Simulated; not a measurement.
## Where the muon stops in HfSiO4: cost of one run

DFT, PBE, plane-wave PAW, PAW set soft_2, collinear spin, scalar-relativistic. The cell holds 25 atoms.

File input.yaml:

```yaml
crystal:
  lattice:
    - [3.28625, -3.28625, -2.9816]
    - [3.28625, -3.28625, 2.9816]
    - [-6.5725, -6.5725, 0.0]
  atoms:
    - { symbol: Hf, position: [0.503537015, 0.5087472009, 0.5012895759] }
    - { symbol: Hf, position: [-0.0021817694, 0.0162276654, -0.0004751188] }
[... 3 atom lines left out ...]
    - { symbol: Si, position: [0.521780689, 0.5130324285, -0.0073905383] }
[... 2 atom lines left out ...]
    - { symbol: O, position: [0.2259807374, 0.5477959098, 0.0667413004] }
[... 4 atom lines left out ...]
    - { symbol: O, position: [0.4144078271, 0.7994696612, 0.9160853431] }
[... 10 atom lines left out ...]
    - { symbol: H, position: [0.1638847629, 0.4427282464, -0.0032169353], spin: 0.8 }
magnetization:
  spin_polarized: true
kpoints:
  mp_grid: { grid: [2, 2, 1] }
scf:
  lower_state_search: "off"
  occupations: { method: fermi_dirac, width: 0.02 }
hamiltonian:
  xc: pbe
output:
  efg:
    contact_densities: true
    quadrupole_moments_barn: { Hf: 3.365, O: -0.02558 }
  forces: true
# [... lines on directions and stored grids left out ...]
relax:
  f_tol: 0.03
  max_steps: 35
```

Command:

```
> dft run input.yaml --threads 2 --pin off --max-ram 5120MiB --backend cpu --events-out ev --progress --plain --runs-dir out
```

The cutoff in use is 420 eV. For reference, a run of the same kind (25 atoms, 4 k-points, 133 bands and 5,021 plane waves; 99 SCF cycles) took 68 s and 0.76 GiB on the same hardware.

What time and memory should one allow on 2 threads of Arm Neoverse V2, shared host?

A cutoff of 420 eV is a sphere of radius 10.5 Å⁻¹, so a cell of 258 Å³ holds about V·G³/6π² = 5,034 plane waves. The run has 4 k-points, 134 bands, 5,021 plane waves and two spins. Taking the work of a cycle as k-points × spins × bands × plane waves, that is 2 times the reference, or 2.3 min at the reference's 99 cycles. The run needed 80 SCF cycles over 7 ionic steps, which makes it about 1.8 min. One copy of the wavefunctions takes 0.08 GiB at 16 bytes a coefficient, against 0.04 GiB in the reference; grids, projectors and work arrays come on top. Measured: about 1.8 min, with a peak of 0.86 GiB. The estimate holds within 25 %.

[Logs are printed without paths, hosts, clocks, repeated set-up lines and the standing remarks that a program may print on its own settings, such as how far it seeks lower states.]

[Hosts, paths, dates, database ids (printed as entryN), source tags and the programs' standing remarks are cut or masked in the printed files.]
